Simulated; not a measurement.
# Charge state −1 of Tl_Al in AlN (P6_3mc)

Wanted: the geometry of Tl_Al at charge −1 in AlN (P6_3mc), and the states that it brings. We take a cell of 72 host atoms with 1 Al taken out and 1 Tl put in.

Method: plane-wave PAW DFT, r2SCAN; relaxation and single points of a defect supercell at fixed charge in a uniform background.

## (1) The structure

The cell holds 72 atoms: 35 Al, 36 N and 1 Tl. Its edges and angles: a = 9.320 Å, b = 9.320 Å, c = 9.956 Å, α = 90.0°, β = 90.0°, γ = 120.0°. It derives from AlN (space group P6_3mc). Nearest the centre at fractional (0.444, 0.556, 0.500): Tl34 at 0.00 Å, N11 at 1.89 Å, N43 at 1.89 Å, N35 at 1.89 Å, N40 at 1.90 Å, Al9 at 3.07 Å, Al13 at 3.07 Å, Al41 at 3.07 Å. The cell carries charge −1.

Coordinates:

```xyz
72
Lattice="9.3196 0.0000 0.0000 -4.6598 8.0710 0.0000 0.0000 0.0000 9.9565" Properties=species:S:1:pos:R:3 pbc="T T T"
Al    1.5533    0.8968    2.4852
Al    0.0000    1.7936    4.9743
N     1.5533    0.8968    4.3848
N     0.0000    1.7936    1.8957
Al    1.5533    0.8968    7.4634
Al    0.0000    1.7936    9.9525
N     1.5533    0.8968    9.3631
N     0.0000    1.7936    6.8739
Al    0.0000    3.5871    2.4852
Al   -1.5533    4.4839    4.9743
N     0.0000    3.5871    4.3848
N    -1.5533    4.4839    1.8957
Al    0.0000    3.5871    7.4634
Al   -1.5533    4.4839    9.9525
N     0.0000    3.5871    9.3631
N    -1.5533    4.4839    6.8739
Al   -1.5533    6.2774    2.4852
Al   -3.1065    7.1742    4.9743
N    -1.5533    6.2774    4.3848
N    -3.1065    7.1742    1.8957
Al   -1.5533    6.2774    7.4634
Al   -3.1065    7.1742    9.9525
N    -1.5533    6.2774    9.3631
N    -3.1065    7.1742    6.8739
Al    4.6598    0.8968    2.4852
Al    3.1065    1.7936    4.9743
N     4.6598    0.8968    4.3848
N     3.1065    1.7936    1.8957
Al    4.6598    0.8968    7.4634
Al    3.1065    1.7936    9.9525
N     4.6598    0.8968    9.3631
N     3.1065    1.7936    6.8739
Al    3.1065    3.5871    2.4852
Tl    1.5533    4.4839    4.9743
N     3.1065    3.5871    4.3848
N     1.5533    4.4839    1.8957
Al    3.1065    3.5871    7.4634
Al    1.5533    4.4839    9.9525
N     3.1065    3.5871    9.3631
N     1.5533    4.4839    6.8739
Al    1.5533    6.2774    2.4852
Al    0.0000    7.1742    4.9743
N     1.5533    6.2774    4.3848
N     0.0000    7.1742    1.8957
Al    1.5533    6.2774    7.4634
Al    0.0000    7.1742    9.9525
N     1.5533    6.2774    9.3631
N     0.0000    7.1742    6.8739
Al    7.7663    0.8968    2.4852
Al    6.2130    1.7936    4.9743
N     7.7663    0.8968    4.3848
N     6.2130    1.7936    1.8957
Al    7.7663    0.8968    7.4634
Al    6.2130    1.7936    9.9525
N     7.7663    0.8968    9.3631
N     6.2130    1.7936    6.8739
Al    6.2130    3.5871    2.4852
Al    4.6598    4.4839    4.9743
N     6.2130    3.5871    4.3848
N     4.6598    4.4839    1.8957
Al    6.2130    3.5871    7.4634
Al    4.6598    4.4839    9.9525
N     6.2130    3.5871    9.3631
N     4.6598    4.4839    6.8739
Al    4.6598    6.2774    2.4852
Al    3.1065    7.1742    4.9743
N     4.6598    6.2774    4.3848
N     3.1065    7.1742    1.8957
Al    4.6598    6.2774    7.4634
Al    3.1065    7.1742    9.9525
N     4.6598    6.2774    9.3631
N     3.1065    7.1742    6.8739
```

Screening for the image-charge correction: ε∞ = (4.49, 4.49, 4.72), ε0 = (8.15, 8.15, 9.65), computed on the host (DFPT, PBEsol, on the r2SCAN cell), and a cell off the functional's own equilibrium shifts the ionic part.

The cell's shortest repeat is 9.3 Å.

The run is spin-polarised, with the moment locked to 1 μB.

## (2) Geometry, r2SCAN

Each atom starts 0.05 Å or so off its site in a random direction: a symmetric start keeps its symmetry, and would miss off-centre moves and Jahn–Teller distortions. Forces are taken at one point at (¼, ¼, ¼). The cell holds 1 electron more than the neutral one, with a uniform background that keeps it neutral on the whole. The electron count is odd, so at least one spin is unpaired; this run locks the moment at 1 μB.

qm1_M1.relax/input.yaml reads:

```yaml
crystal:
  lattice:
    - [9.31956554, 9.0e-08, 0.0]
    - [-4.65978284, 8.07098046, 0.0]
    - [0.0, 0.0, 9.95647772]
  atoms:
    - { symbol: Al, position: [0.22222222, 0.11111111, 0.24960167] }
    - { symbol: Al, position: [0.11111111, 0.22222222, 0.49960167] }
    - { symbol: "N", position: [0.22222222, 0.11111111, 0.44039833] }
    - { symbol: "N", position: [0.11111111, 0.22222222, 0.19039833] }
    - { symbol: Al, position: [0.22222222, 0.11111111, 0.74960167] }
    - { symbol: Al, position: [0.11111111, 0.22222222, 0.99960167] }
    - { symbol: "N", position: [0.22222222, 0.11111111, 0.94039833] }
    - { symbol: "N", position: [0.11111111, 0.22222222, 0.69039833] }
    - { symbol: Al, position: [0.22222222, 0.44444444, 0.24960167] }
    - { symbol: Al, position: [0.11111111, 0.55555556, 0.49960167] }
    - { symbol: "N", position: [0.22222222, 0.44444444, 0.44039833] }
    - { symbol: "N", position: [0.11111111, 0.55555556, 0.19039833] }
    - { symbol: Al, position: [0.22222222, 0.44444444, 0.74960167] }
    - { symbol: Al, position: [0.11111111, 0.55555556, 0.99960167] }
    - { symbol: "N", position: [0.22222222, 0.44444444, 0.94039833] }
    - { symbol: "N", position: [0.11111111, 0.55555556, 0.69039833] }
    - { symbol: Al, position: [0.22222222, 0.77777778, 0.24960167] }
    - { symbol: Al, position: [0.11111111, 0.88888889, 0.49960167] }
    - { symbol: "N", position: [0.22222222, 0.77777778, 0.44039833] }
    - { symbol: "N", position: [0.11111111, 0.88888889, 0.19039833] }
    - { symbol: Al, position: [0.22222222, 0.77777778, 0.74960167] }
    - { symbol: Al, position: [0.11111111, 0.88888889, 0.99960167] }
    - { symbol: "N", position: [0.22222222, 0.77777778, 0.94039833] }
    - { symbol: "N", position: [0.11111111, 0.88888889, 0.69039833] }
    - { symbol: Al, position: [0.55555556, 0.11111111, 0.24960167] }
    - { symbol: Al, position: [0.44444444, 0.22222222, 0.49960167] }
    - { symbol: "N", position: [0.55555556, 0.11111111, 0.44039833] }
    - { symbol: "N", position: [0.44444444, 0.22222222, 0.19039833] }
    - { symbol: Al, position: [0.55555556, 0.11111111, 0.74960167] }
    - { symbol: Al, position: [0.44444444, 0.22222222, 0.99960167] }
    - { symbol: "N", position: [0.55555556, 0.11111111, 0.94039833] }
    - { symbol: "N", position: [0.44444444, 0.22222222, 0.69039833] }
    - { symbol: Al, position: [0.55555556, 0.44444444, 0.24960167] }
    - { symbol: Tl, position: [0.44444444, 0.55555556, 0.49960167] }
    - { symbol: "N", position: [0.55555556, 0.44444444, 0.44039833] }
    - { symbol: "N", position: [0.44444444, 0.55555556, 0.19039833] }
    - { symbol: Al, position: [0.55555556, 0.44444444, 0.74960167] }
    - { symbol: Al, position: [0.44444444, 0.55555556, 0.99960167] }
    - { symbol: "N", position: [0.55555556, 0.44444444, 0.94039833] }
    - { symbol: "N", position: [0.44444444, 0.55555556, 0.69039833] }
    - { symbol: Al, position: [0.55555556, 0.77777778, 0.24960167] }
    - { symbol: Al, position: [0.44444444, 0.88888889, 0.49960167] }
    - { symbol: "N", position: [0.55555556, 0.77777778, 0.44039833] }
    - { symbol: "N", position: [0.44444444, 0.88888889, 0.19039833] }
    - { symbol: Al, position: [0.55555556, 0.77777778, 0.74960167] }
    - { symbol: Al, position: [0.44444444, 0.88888889, 0.99960167] }
    - { symbol: "N", position: [0.55555556, 0.77777778, 0.94039833] }
    - { symbol: "N", position: [0.44444444, 0.88888889, 0.69039833] }
    - { symbol: Al, position: [0.88888889, 0.11111111, 0.24960167] }
    - { symbol: Al, position: [0.77777778, 0.22222222, 0.49960167] }
    - { symbol: "N", position: [0.88888889, 0.11111111, 0.44039833] }
    - { symbol: "N", position: [0.77777778, 0.22222222, 0.19039833] }
    - { symbol: Al, position: [0.88888889, 0.11111111, 0.74960167] }
    - { symbol: Al, position: [0.77777778, 0.22222222, 0.99960167] }
    - { symbol: "N", position: [0.88888889, 0.11111111, 0.94039833] }
    - { symbol: "N", position: [0.77777778, 0.22222222, 0.69039833] }
    - { symbol: Al, position: [0.88888889, 0.44444444, 0.24960167] }
    - { symbol: Al, position: [0.77777778, 0.55555556, 0.49960167] }
    - { symbol: "N", position: [0.88888889, 0.44444444, 0.44039833] }
    - { symbol: "N", position: [0.77777778, 0.55555556, 0.19039833] }
    - { symbol: Al, position: [0.88888889, 0.44444444, 0.74960167] }
    - { symbol: Al, position: [0.77777778, 0.55555556, 0.99960167] }
    - { symbol: "N", position: [0.88888889, 0.44444444, 0.94039833] }
    - { symbol: "N", position: [0.77777778, 0.55555556, 0.69039833] }
    - { symbol: Al, position: [0.88888889, 0.77777778, 0.24960167] }
    - { symbol: Al, position: [0.77777778, 0.88888889, 0.49960167] }
    - { symbol: "N", position: [0.88888889, 0.77777778, 0.44039833] }
    - { symbol: "N", position: [0.77777778, 0.88888889, 0.19039833] }
    - { symbol: Al, position: [0.88888889, 0.77777778, 0.74960167] }
    - { symbol: Al, position: [0.77777778, 0.88888889, 0.99960167] }
    - { symbol: "N", position: [0.88888889, 0.77777778, 0.94039833] }
    - { symbol: "N", position: [0.77777778, 0.88888889, 0.69039833] }
  host:
    repeats: [3, 3, 2]
    atoms:
      - { symbol: Al, position: [0.66666667, 0.33333333, 0.49920333] }
      - { symbol: Al, position: [0.33333333, 0.66666667, 0.99920333] }
      - { symbol: "N", position: [0.66666667, 0.33333333, 0.88079667] }
      - { symbol: "N", position: [0.33333333, 0.66666667, 0.38079667] }
total_charge: -1
basis:
  ecutwfc: 500
  xc_grid: 2
hamiltonian:
  xc: r2scan
  pseudopotentials: { kind: paw, paw: { folder: soft_1 } }
kpoints:
  mp_grid: { grid: [1, 1, 1], shift: [0.25, 0.25, 0.25] }
magnetization:
  spin_polarized: true
  initial_magnetization: 1
  spin_locking: { lock_magnetization: hard }
scf:
  occupations: { method: fixed }
  max_iter: 60
output:
  forces: true
  charged_corrections:
    epsilon: [4.49, 4.49, 4.72]
    static_epsilon: [8.15, 8.15, 9.65]
    defect_position: [0.444444, 0.555556, 0.499602]
relax:
  f_tol: 0.02
  max_steps: 80
  random_displacement: { amplitude: 0.05, seed: 4937 }
checkpoint:
  write: "../qm1_M1.relax.run"
  compress: false
  write_wavefunctions: true
  write_every: 100000
```

On the command line:

```bash
> dft run input.yaml --threads 4 --pin off --max-ram 15073MiB --backend cpu --events-out ev --progress --plain --runs-dir out
```

Numbers of over 12 decimals in the logs are rounded to 6 here.

The program printed:

```text
[... repeated set-up lines and file paths are left out, and long positions are rounded to six places ...]
Warning: This run holds its total moment fixed (magnetization.spin_locking.lock_magnetization: hard) and mixes its density by anderson or broyden (scf.mixing.algorithm, typed or taken by auto). [...]
Engine: dft, aarch64-unknown-linux-gnu
Pseudopotentials: kind: paw
Pseudopotential: Al, paw, valence charge 3, recommended cutoff 500 eV (meta_gga), soft_1/Al.paw
Pseudopotential: N, paw, valence charge 5, recommended cutoff 500 eV (meta_gga), soft_1/N.paw
Pseudopotential: Tl, paw, valence charge 13, recommended cutoff 500 eV (meta_gga), soft_1/Tl.paw
Functional definition: r2SCAN
  parameter k0 = 0.174
  parameter k1 = 0.065
  parameter a1 = 4.9479
  exchange = r2scan_x(k0 = k0, k1 = k1, a1 = a1)
  correlation = r2scan_c
Crystal: 72 atoms, lattice volume = 748.907 Å³
Basis set: ecut = 500 eV, 18913 PW (Γ), exchange–correlation on 144×144×150 points (8 copies of the dense FFT grid, shifted against one another)
Bands: 222, of which v1, the nominal top of the filled ones, is band 150 counted from 1 (149 counted from 0)
Symmetry: 1 space group operations
k-points: 1
Non-local potential: Al, projectors of the file, l = 0: 2, l = 1: 2, l = 2: 1
Non-local potential: N, projectors of the file, l = 0: 2, l = 1: 2, l = 2: 1
Non-local potential: Tl, projectors of the file, l = 0: 2, l = 1: 2, l = 2: 2, l = 3: 1
PAW form: soft (Blöchl's): semilocal exchange-correlation on the pseudo side does not see the compensation charge
PAW frozen core: Al, regenerated for the run's functional (the file was generated under x = pbe(κ = 0.804, μ = 0.219515), c = pbe(β = 0.066725))
PAW frozen core: N, regenerated for the run's functional (the file was generated under x = pbe(κ = 0.804, μ = 0.219515), c = pbe(β = 0.066725))
PAW frozen core: Tl, regenerated for the run's functional (the file was generated under x = pbe(κ = 0.804, μ = 0.219515), c = pbe(β = 0.066725))
PAW one-centre angular grid: Al, 302 points (default); XC on 160 Gauss nodes
PAW one-centre angular grid: N, 302 points (default); XC on 160 Gauss nodes
PAW one-centre angular grid: Tl, 590 points (default); XC on 160 Gauss nodes
Initial density: superposition of atomic densities (chi_scale 0.1, normalization cell, long waves kept (reshape's long-wave potential 0.34 eV rms))
Starting moments: Σ|m| = 1 μB on 72 of 72 sites
Initial wavefunctions: pseudopotential atomic-orbital guess
Functional: x = r2scan, c = r2scan; τ floored in thin density (d = 2e-4 eV/Å³)
SCF iter   1: F=—  HF=-44355.883634 eV  |F-HF|=—  |Δ(HF+E_count)|=         —  Δρ=6.57e-2 (↑6.57e-2 ↓6.55e-2)  dr2=1.61e2  dr2_τ=4.83e0  dr2_m=3.56e-2  M=1.000 μB ∫|m|=1.006 μB  β_m=1.20  ethr=3.10e-3  ⟨swp⟩=4.0  Hψ=1518  notcnv=0  defer=135
preconditioner: auto → Resta (q_TF=auto, 2.341 Å⁻¹)  ε∞=3.3  [insulator: Δε(μ)=0.941 eV  Ē_g=15.438 eV  n_scr=162 (ndim 8)  ℏωp=23.5 eV  f_vac=0.000  ε∞_Penn≈3.3]
spin=Collinear: Resta preconditioning applied to the charge; magnetization (m = ρ↑ − ρ↓) channel mixes plain (no charge-response kernel on spin).
SCF iter   2: F=—  HF=-44324.507068 eV  |F-HF|=—  |Δ(HF+E_count)|=    3.14e1  Δρ=3.43e-2 (↑3.43e-2 ↓3.42e-2)  dr2=4.43e1  dr2_τ=3.55e-1  dr2_m=2.09e-3  M=1.000 μB ∫|m|=1.093 μB  β_m=1.20  ethr=3.10e-3  ⟨swp⟩=3.0  Hψ=775  notcnv=0  defer=138  κ⁻¹=1.0e0(r=1)
SCF iter   3: F=—  HF=-44320.196639 eV  |F-HF|=—  |Δ(HF+E_count)|=    4.31e0  Δρ=1.74e-2 (↑1.74e-2 ↓1.72e-2)  dr2=5.53e0  dr2_τ=5.85e-2  dr2_m=5.47e-3  M=1.000 μB ∫|m|=1.108 μB  β_m=1.20  ethr=3.10e-3  ⟨swp⟩=3.0  Hψ=854  notcnv=0  defer=139  κ⁻¹=6.4e-2(r=2)
SCF iter   4: F=—  HF=-44320.813624 eV  |F-HF|=—  |Δ(HF+E_count)|=   6.17e-1  Δρ=1.19e-2 (↑1.19e-2 ↓1.17e-2)  dr2=2.08e0  dr2_τ=3.03e-2  dr2_m=1.53e-3  M=1.000 μB ∫|m|=1.089 μB  β_m=1.20  ethr=1.85e-3  ⟨swp⟩=2.0  Hψ=393  notcnv=0  defer=139  κ⁻¹=5.8e-3(r=3)
SCF iter   5: F=—  HF=-44320.940078 eV  |F-HF|=—  |Δ(HF+E_count)|=   1.26e-1  Δρ=2.10e-3 (↑2.10e-3 ↓1.61e-3)  dr2=6.85e-2  dr2_τ=1.15e-3  dr2_m=6.52e-3  M=1.000 μB ∫|m|=1.142 μB  β_m=1.20  ethr=6.96e-4  ⟨swp⟩=2.5  Hψ=578  notcnv=0  defer=139  κ⁻¹=5.9e-4(r=4)
SCF iter   6: F=—  HF=-44320.971781 eV  |F-HF|=—  |Δ(HF+E_count)|=   3.17e-2  Δρ=1.22e-3 (↑1.22e-3 ↓9.88e-4)  dr2=2.44e-2  dr2_τ=3.61e-4  dr2_m=9.53e-4  M=1.000 μB ∫|m|=1.081 μB  β_m=1.20  ethr=2.29e-5  ⟨swp⟩=3.0  Hψ=694  notcnv=0  defer=141  κ⁻¹=1.7e-4(r=5)
SCF iter   7: F=—  HF=-44320.974704 eV  |F-HF|=—  |Δ(HF+E_count)|=   2.92e-3  Δρ=6.45e-4 (↑6.45e-4 ↓6.30e-4)  dr2=7.28e-3  dr2_τ=1.06e-4  dr2_m=1.42e-4  M=1.000 μB ∫|m|=1.077 μB  β_m=1.20  ethr=8.15e-6  ⟨swp⟩=3.5  Hψ=579  notcnv=0  defer=141  κ⁻¹=3.9e-5(r=6)
SCF iter   8: F=—  HF=-44320.975152 eV  |F-HF|=—  |Δ(HF+E_count)|=   4.49e-4  Δρ=3.33e-4 (↑3.33e-4 ↓3.23e-4)  dr2=1.86e-3  dr2_τ=2.82e-5  dr2_m=2.89e-5  M=1.000 μB ∫|m|=1.075 μB  β_m=1.20  ethr=2.43e-6  ⟨swp⟩=2.5  Hψ=706  notcnv=0  defer=141  κ⁻¹=9.1e-6(r=7)
SCF iter   9: F=—  HF=-44320.975546 eV  |F-HF|=—  |Δ(HF+E_count)|=   3.94e-4  Δρ=1.25e-4 (↑1.25e-4 ↓1.08e-4)  dr2=4.73e-4  dr2_τ=3.62e-6  dr2_m=9.79e-6  M=1.000 μB ∫|m|=1.072 μB  β_m=1.20  ethr=6.21e-7  ⟨swp⟩=2.0  Hψ=572  notcnv=0  defer=141  κ⁻¹=1.9e-6(r=8)
[...]
relax step  12: F+E_penalty+E_count = -44329.06902726 eV  Δ(F+E_penalty+E_count) = -3.629e-4 eV  max|allowed force component| = 6.194e-3 eV/Å  Δτ_max = 0.0064 Å  (10 SCF iters, accepted)
NSCF: frozen V_eff on 1 k-points
the band table was solved once a step of the walk had ended and its energy, with any forces and stress, was formed, with the checks that follow a solve (2396 applications of the Hamiltonian). They found nothing against the state; [...]
iter 1 solved again at ethr=1.61e-12 eV; its pass at ethr=3.10e-3 eV (dr2=4.83e-9 eV) is discarded
SCF iter   1: F=—  HF=-44329.069027 eV  |F-HF|=—  |Δ(HF+E_count)|=         —  Δρ=5.67e-7 (↑5.54e-7 ↓5.67e-7)  dr2=4.82e-9  dr2_τ=5.83e-11  dr2_m=3.51e-11  M=1.000 μB ∫|m|=1.204 μB  β_m=1.20  ethr=1.61e-12  ⟨swp⟩=3.0  Hψ=1534  notcnv=0
SCF iter   2: F=-44329.069027 eV  HF=-44329.069027 eV  |F-HF|=1.80e-9  |Δ(HF+E_count)|=   1.44e-9  Δρ=4.09e-7 (↑4.04e-7 ↓4.09e-7)  dr2=2.72e-9  dr2_τ=2.96e-11  dr2_m=2.33e-12  M=1.000 μB ∫|m|=1.204 μB  ethr=1.61e-12  ⟨swp⟩=2.0  Hψ=710  notcnv=0
SCF 13 converged in 2 iterations: F = -44329.069027 eV  dr2 = 2.72e-9
NSCF: frozen V_eff on 1 k-points
the band table was solved once a step of the walk had ended and its energy, with any forces and stress, was formed, with the checks that follow a solve (1573 applications of the Hamiltonian). They found nothing against the state; [...]
SCF converged after 2 iterations
Stability not checked: this state was not tested for a lower state beside it, because the mixer in use, unlike msr1, does not test its closes by its own steps (another_mixer; see scf.mixing.algorithm and scf.lower_state_search)
Magnetization: 1.0000 μB (150.0000 up, 149.0000 down)
Absolute magnetization: 1.1920 μB (∫|ρ↑−ρ↓|, with the PAW one-centre terms)
Spin contamination: 0.0046 ħ² per cell (⟨S²⟩ above its minimum at these occupations)
Per-site moments (μB) at R_I (Å): [(0.000133736, 0.773086), (-0.000485606, 0.754840), (0.00041856, 0.777766), [... 69 left out ...]
Free energy (F): -44329.069027 eV
Harris-Foulkes:  -44329.069027 eV  (|F-HF|=1.80e-9)
Internal energy: -44329.069027 eV  (E = F + TS)
E sigma→0 (E₀):  -44329.069027 eV
Fermi energy:    10.642257 (↑ 10.642257, ↓ 7.498238) eV
--- Per-component energies (eV) ---
  E_band       = 476.866453
  E_kinetic    = 5957.774749
  E_local      = -8545.754345  (includes V_loc(G=0)·N_el)
  E_nonlocal   = 1885.448530
  E_hartree    = 3224.437803
  E_xc         = -3619.871849
  E_vxc        = -4367.140520  (∫ρ·V_xc dr)
  E_paw        = -31523.429600  (= ΣΔE_a)
  E_vpaw       = -1137.722841  (= ΣTr[D̂ρ^β])
  E_aug_tail   = 0.000297  (compensation charges beyond the density's cutoff)
  E_vtau       = 235.384941  (kinetic-family band-sum trace: ∫τ·v_τ [+ j·A + Jᵃ·Aᵃ] dr)
  E_ewald      = -11705.546050
  E_core_change = -2.128563  (= ΣΔE_core)
  E_smearing   = -0.000000  (= −TS)
  E_closure    = 0.000000  (closes the sum)
  E_deformation_potential = -17.520294  (in the stress; not in F)
  Σ components = -44329.069027   (vs F -44329.069027, Δ=0.00e0)
--- Forces (eV/Å), atoms counted from 1 ---
  atom   1  Al     0.00040811     0.00082889     0.00079708
  atom   2  Al     0.00619208    -0.00011371    -0.00034626
  [... 6 atoms left out ...]
  atom   9  Al     0.00288561     0.00129986     0.00021739
  [... 1 atom left out ...]
  atom  11  N     -0.00491773    -0.00596195    -0.00617294
  [... 1 atom left out ...]
  atom  13  Al     0.00216544     0.00009221     0.00348385
  [... 20 atoms left out ...]
  atom  34  Tl    -0.00007676    -0.00008500     0.00317756
  atom  35  N      0.00419588    -0.00382138    -0.00440019
  [... 1 atom left out ...]
  atom  37  Al    -0.00008257    -0.00136418     0.00266786
  [... 2 atoms left out ...]
  atom  40  N     -0.00001750    -0.00163719    -0.00150043
  atom  41  Al    -0.00030658    -0.00371053    -0.00002016
  [... 1 atom left out ...]
  atom  43  N      0.00172846     0.00575582    -0.00455325
  [... 1 atom left out ...]
  atom  45  Al     0.00013624     0.00170666     0.00318262
  [... 27 atoms left out ...]
  max |Σ_I F_I| component: 2.03e-2 eV/Å
--- Charged-cell corrections in eV (Makov–Payne, q = -1.000 e, ε = [8.150, 8.150, 9.650]) ---
  F (periodic)     = -44329.069027  (uncorrected; the corrections below are reported, never added to it)
  E_corr1          = +0.262777  (monopole, q²α_M/2ε̄L, of the cell on which ε is isotropic)
  F Makov-Payne    = -44328.806250  (F + E_corr1; no measured alignment; for a localised charge, not one spread in a band: unchecked)
  no potential alignment in this run, which stands beside a crystal: run the host's input off dft write-host-input, and read the two finished runs by dft place-levels (neither reads a slab, a wire or a sheet, whose cell leaves a vacuum)
--- Band table (eV) ---
  k-point 0 ↑: bands = ["-8.5638", "-8.2564", "-8.2241", "-8.0949", [... 214 left out ...] "18.2808", "18.3936", "18.4672", "18.6730"]
  k-point 0 ↓: bands = ["-8.5485", "-8.2492", "-8.1900", "-8.0783", [... 214 left out ...] "18.3009", "18.4050", "18.4905", "18.7131"]
--- Relaxed structure (12 steps of the walk, 10 accepted, 0 SCFs on fresh bases) ---
  F+E_penalty+E_count = -44329.06902726 eV   max|allowed force component| = 6.194e-3 eV/Å
  atoms:
    - { symbol: Al, position: [0.222100, 0.111194, 0.250170] }
    - { symbol: Al, position: [0.108621, 0.221454, 0.498991] }
    [... 6 atoms left out ...]
    - { symbol: Al, position: [0.219375, 0.443364, 0.241217] }
    [... 1 atom left out ...]
    - { symbol: N, position: [0.187138, 0.426997, 0.424814] }
    [... 1 atom left out ...]
    - { symbol: Al, position: [0.217380, 0.442467, 0.759757] }
    [... 20 atoms left out ...]
    - { symbol: Tl, position: [0.443467, 0.557192, 0.510511] }
    - { symbol: N, position: [0.571388, 0.429134, 0.425580] }
    [... 1 atom left out ...]
    - { symbol: Al, position: [0.558007, 0.442521, 0.759752] }
    [... 2 atoms left out ...]
    - { symbol: N, position: [0.444621, 0.555839, 0.750857] }
    - { symbol: Al, position: [0.557212, 0.781195, 0.241191] }
    [... 1 atom left out ...]
    - { symbol: N, position: [0.573642, 0.813507, 0.424757] }
    [... 1 atom left out ...]
    - { symbol: Al, position: [0.558060, 0.783112, 0.759735] }
    [... 27 atoms left out ...]
```

The job ended after 6.1 min (4 threads of Arm Neoverse V2, shared host; peak memory 2.8 GiB).

(Part 1 of 2 ends here.)

[Logs are printed without paths, hosts, clocks, repeated set-up lines and the standing remarks that a program may print on its own settings, such as how far it seeks lower states.]

[Hosts, paths, dates, database ids (printed as entryN), source tags and the programs' standing remarks are cut or masked in the printed files.]

[A defect's name tells the site on which it was built; relaxed atoms can leave that site.]

[For some hosts the program warned that the k-mesh of the response run may be too coarse for force constants and the static dielectric constant; such warnings are not shown here.]
